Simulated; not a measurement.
# Preparing ZnO (P6_3mc) as a host crystal, part 3 of 3

Aim: the runs on the perfect crystal ZnO (P6_3mc) that a defect calculation needs first.

Plane-wave PAW DFT, r2SCAN; relaxation of the host's cell and atoms; PAW set soft_1 (the session's first sound run).

So far. Step 3 (Dielectric tensors of the host): The principal values of the electronic dielectric tensor are 5.30, 5.30 and 5.34. The principal values of the static dielectric tensor are 10.11, 10.11 and 10.97.

## Step 8: Defect free supercell at the quarter point

Level of this step: plane-wave PAW DFT, r2SCAN; single point of the defect-free host, a test of the k-point sampling; PAW set soft_1.

The supercell is run at one point off the zone centre, to see how far that sampling misses the dense mesh.

pristine.sampling_quarter/input.yaml

```yaml
crystal:
  lattice:
    - [9.7046860791, 0.0, 0.0]
    - [-4.8523430396, 8.4045046803, 0.0]
    - [0.0, 0.0, 10.4244164997]
  atoms:
    - { symbol: Zn, position: [0.2222222222, 0.1111111111, 0.2502087556] }
    - { symbol: Zn, position: [0.1111111111, 0.2222222222, 0.0002087556] }
    - { symbol: O, position: [0.2222222222, 0.1111111111, 0.4399462444] }
    - { symbol: O, position: [0.1111111111, 0.2222222222, 0.1899462443] }
    - { symbol: Zn, position: [0.2222222222, 0.1111111111, 0.7502087556] }
    - { symbol: Zn, position: [0.1111111111, 0.2222222222, 0.5002087556] }
    - { symbol: O, position: [0.2222222222, 0.1111111111, 0.9399462444] }
    - { symbol: O, position: [0.1111111111, 0.2222222222, 0.6899462444] }
    - { symbol: Zn, position: [0.2222222222, 0.4444444444, 0.2502087556] }
    - { symbol: Zn, position: [0.1111111111, 0.5555555556, 0.0002087556] }
    - { symbol: O, position: [0.2222222222, 0.4444444444, 0.4399462444] }
    - { symbol: O, position: [0.1111111111, 0.5555555556, 0.1899462443] }
    - { symbol: Zn, position: [0.2222222222, 0.4444444444, 0.7502087556] }
    - { symbol: Zn, position: [0.1111111111, 0.5555555556, 0.5002087556] }
    - { symbol: O, position: [0.2222222222, 0.4444444444, 0.9399462444] }
    - { symbol: O, position: [0.1111111111, 0.5555555556, 0.6899462444] }
    - { symbol: Zn, position: [0.2222222222, 0.7777777778, 0.2502087556] }
    - { symbol: Zn, position: [0.1111111111, 0.8888888889, 0.0002087556] }
    - { symbol: O, position: [0.2222222222, 0.7777777778, 0.4399462444] }
    - { symbol: O, position: [0.1111111111, 0.8888888889, 0.1899462443] }
    - { symbol: Zn, position: [0.2222222222, 0.7777777778, 0.7502087556] }
    - { symbol: Zn, position: [0.1111111111, 0.8888888889, 0.5002087556] }
    - { symbol: O, position: [0.2222222222, 0.7777777778, 0.9399462444] }
    - { symbol: O, position: [0.1111111111, 0.8888888889, 0.6899462444] }
    - { symbol: Zn, position: [0.5555555556, 0.1111111111, 0.2502087556] }
    - { symbol: Zn, position: [0.4444444444, 0.2222222222, 0.0002087556] }
    - { symbol: O, position: [0.5555555556, 0.1111111111, 0.4399462444] }
    - { symbol: O, position: [0.4444444444, 0.2222222222, 0.1899462443] }
    - { symbol: Zn, position: [0.5555555556, 0.1111111111, 0.7502087556] }
    - { symbol: Zn, position: [0.4444444444, 0.2222222222, 0.5002087556] }
    - { symbol: O, position: [0.5555555556, 0.1111111111, 0.9399462444] }
    - { symbol: O, position: [0.4444444444, 0.2222222222, 0.6899462444] }
    - { symbol: Zn, position: [0.5555555556, 0.4444444444, 0.2502087556] }
    - { symbol: Zn, position: [0.4444444444, 0.5555555556, 0.0002087556] }
    - { symbol: O, position: [0.5555555556, 0.4444444444, 0.4399462444] }
    - { symbol: O, position: [0.4444444444, 0.5555555556, 0.1899462443] }
    - { symbol: Zn, position: [0.5555555556, 0.4444444444, 0.7502087556] }
    - { symbol: Zn, position: [0.4444444444, 0.5555555556, 0.5002087556] }
    - { symbol: O, position: [0.5555555556, 0.4444444444, 0.9399462444] }
    - { symbol: O, position: [0.4444444444, 0.5555555556, 0.6899462444] }
    - { symbol: Zn, position: [0.5555555556, 0.7777777778, 0.2502087556] }
    - { symbol: Zn, position: [0.4444444444, 0.8888888889, 0.0002087556] }
    - { symbol: O, position: [0.5555555556, 0.7777777778, 0.4399462444] }
    - { symbol: O, position: [0.4444444444, 0.8888888889, 0.1899462443] }
    - { symbol: Zn, position: [0.5555555556, 0.7777777778, 0.7502087556] }
    - { symbol: Zn, position: [0.4444444444, 0.8888888889, 0.5002087556] }
    - { symbol: O, position: [0.5555555556, 0.7777777778, 0.9399462444] }
    - { symbol: O, position: [0.4444444444, 0.8888888889, 0.6899462444] }
    - { symbol: Zn, position: [0.8888888889, 0.1111111111, 0.2502087556] }
    - { symbol: Zn, position: [0.7777777778, 0.2222222222, 0.0002087556] }
    - { symbol: O, position: [0.8888888889, 0.1111111111, 0.4399462444] }
    - { symbol: O, position: [0.7777777778, 0.2222222222, 0.1899462443] }
    - { symbol: Zn, position: [0.8888888889, 0.1111111111, 0.7502087556] }
    - { symbol: Zn, position: [0.7777777778, 0.2222222222, 0.5002087556] }
    - { symbol: O, position: [0.8888888889, 0.1111111111, 0.9399462444] }
    - { symbol: O, position: [0.7777777778, 0.2222222222, 0.6899462444] }
    - { symbol: Zn, position: [0.8888888889, 0.4444444444, 0.2502087556] }
    - { symbol: Zn, position: [0.7777777778, 0.5555555556, 0.0002087556] }
    - { symbol: O, position: [0.8888888889, 0.4444444444, 0.4399462444] }
    - { symbol: O, position: [0.7777777778, 0.5555555556, 0.1899462443] }
    - { symbol: Zn, position: [0.8888888889, 0.4444444444, 0.7502087556] }
    - { symbol: Zn, position: [0.7777777778, 0.5555555556, 0.5002087556] }
    - { symbol: O, position: [0.8888888889, 0.4444444444, 0.9399462444] }
    - { symbol: O, position: [0.7777777778, 0.5555555556, 0.6899462444] }
    - { symbol: Zn, position: [0.8888888889, 0.7777777778, 0.2502087556] }
    - { symbol: Zn, position: [0.7777777778, 0.8888888889, 0.0002087556] }
    - { symbol: O, position: [0.8888888889, 0.7777777778, 0.4399462444] }
    - { symbol: O, position: [0.7777777778, 0.8888888889, 0.1899462443] }
    - { symbol: Zn, position: [0.8888888889, 0.7777777778, 0.7502087556] }
    - { symbol: Zn, position: [0.7777777778, 0.8888888889, 0.5002087556] }
    - { symbol: O, position: [0.8888888889, 0.7777777778, 0.9399462444] }
    - { symbol: O, position: [0.7777777778, 0.8888888889, 0.6899462444] }
basis:
  ecutwfc: 500
  xc_grid: 2
hamiltonian:
  xc: r2scan
  pseudopotentials: { kind: paw, paw: { folder: soft_1 } }
kpoints:
  mp_grid: { grid: [1, 1, 1], shift: [0.25, 0.25, 0.25] }
scf:
  occupations: { method: fermi_dirac, width: 0.01 }
  max_iter: 100
  lower_state_search: "off"
checkpoint:
  write: "../pristine.sampling_quarter.run"
  compress: false
  write_wavefunctions: false
  write_every: 100000
```

On the command line:

```console
$ dft run input.yaml --threads 32 --pin off --max-ram 84787MiB --backend cuda --events-out ev --progress --plain --runs-dir out --max-vram 78GiB
```

Numbers of over 12 decimals in the logs are rounded to 6 here.

Log:

```text
[...]
GPU FFT provider: cuFFT
GPU libraries: cuBLAS 13.8.1, cuFFT 12.4.0, cuSOLVER 12.3.2
[...]
Crystal: 72 atoms, lattice volume = 850.248 Å³
Basis set: ecut = 500 eV, 21561 PW (Γ), exchange–correlation on 144×144×160 points (8 copies of the dense FFT grid, shifted against one another)
Bands: 396, of which v1, the nominal top of the filled ones, is band 324 counted from 1 (323 counted from 0)
Symmetry: 36 space group operations
k-points: 1
[...]
GPU buffer pool allocated for 414720 grid points (all kernels)
[...]
SCF iter   1: F=-140185.547005 eV  HF=-140235.937739 eV  |Δ(HF+E_count)|=         —  Δρ=1.24e-1  dr2=6.87e1  dr2_τ=1.53e0  Hψ=1690
[...]
SCF iter  10: F=-140218.126219 eV  HF=-140218.126219 eV  |Δ(HF+E_count)|=   6.78e-9  Δρ=1.64e-6  dr2=2.57e-8  dr2_τ=1.24e-9  Hψ=991
SCF 1 converged in 10 iterations: F = -140218.126219 eV  dr2 = 2.57e-8
[...]
SCF converged after 10 iterations
Free energy (F): -140218.126219 eV
[...]
Internal energy: -140218.126219 eV  (E = F + TS)
E sigma→0 (E₀):  -140218.126219 eV
Fermi energy:    8.111508 eV
[...]
```

Wall time 1.8 s (1 × NVIDIA GB200 with 32 threads of Arm Neoverse V2, shared host); peak memory 1.4 GiB.

## Step 9: Summary of results

| Quantity | Value |
| --- | --- |
| primitive cell vectors, lengths | 3.235, 3.235, 5.212 Å |
| electronic dielectric constant | principal values (5.30, 5.30, 5.34) |
| static dielectric constant | principal values (10.11, 10.11, 10.97) |
| gap on the k-mesh of the response run (PBEsol) | 0.70 eV |
| supercell relaxed in its symmetry less the displaced and relaxed one | 0.000 eV |
| energy an atom at the zone centre alone less that on the dense mesh | 0.028 eV |
| energy an atom at one point at (¼, ¼, ¼) less that on the dense mesh | -0.008 eV |

What this shows: Step 5: The energy fell by 1.552 eV from the randomly displaced start; against the sites as typed, Zn17 ends farthest off, by 0.01 Å, once the mean shift is taken out. The displaced cell ends within 0.01 eV of the symmetric one relaxed in its symmetry, so no lower structure shows in this supercell. The k-mesh can miss the band edges, so this gap is an upper bound at this level. All at zero temperature.

[Logs are printed without paths, hosts, clocks, repeated set-up lines and the standing remarks that a program may print on its own settings, such as how far it seeks lower states.]

[Hosts, paths, dates, database ids (printed as entryN), source tags and the programs' standing remarks are cut or masked in the printed files.]

[Runs of the host that timed out are not shown.]

[For some hosts the program warned that the k-mesh of the response run may be too coarse for force constants and the static dielectric constant; such warnings are not always shown.]

[The program warned that the k-mesh of a response run behind this text may be too coarse: force constants, and the static dielectric constant and all else formed from them, are not shown converged.]
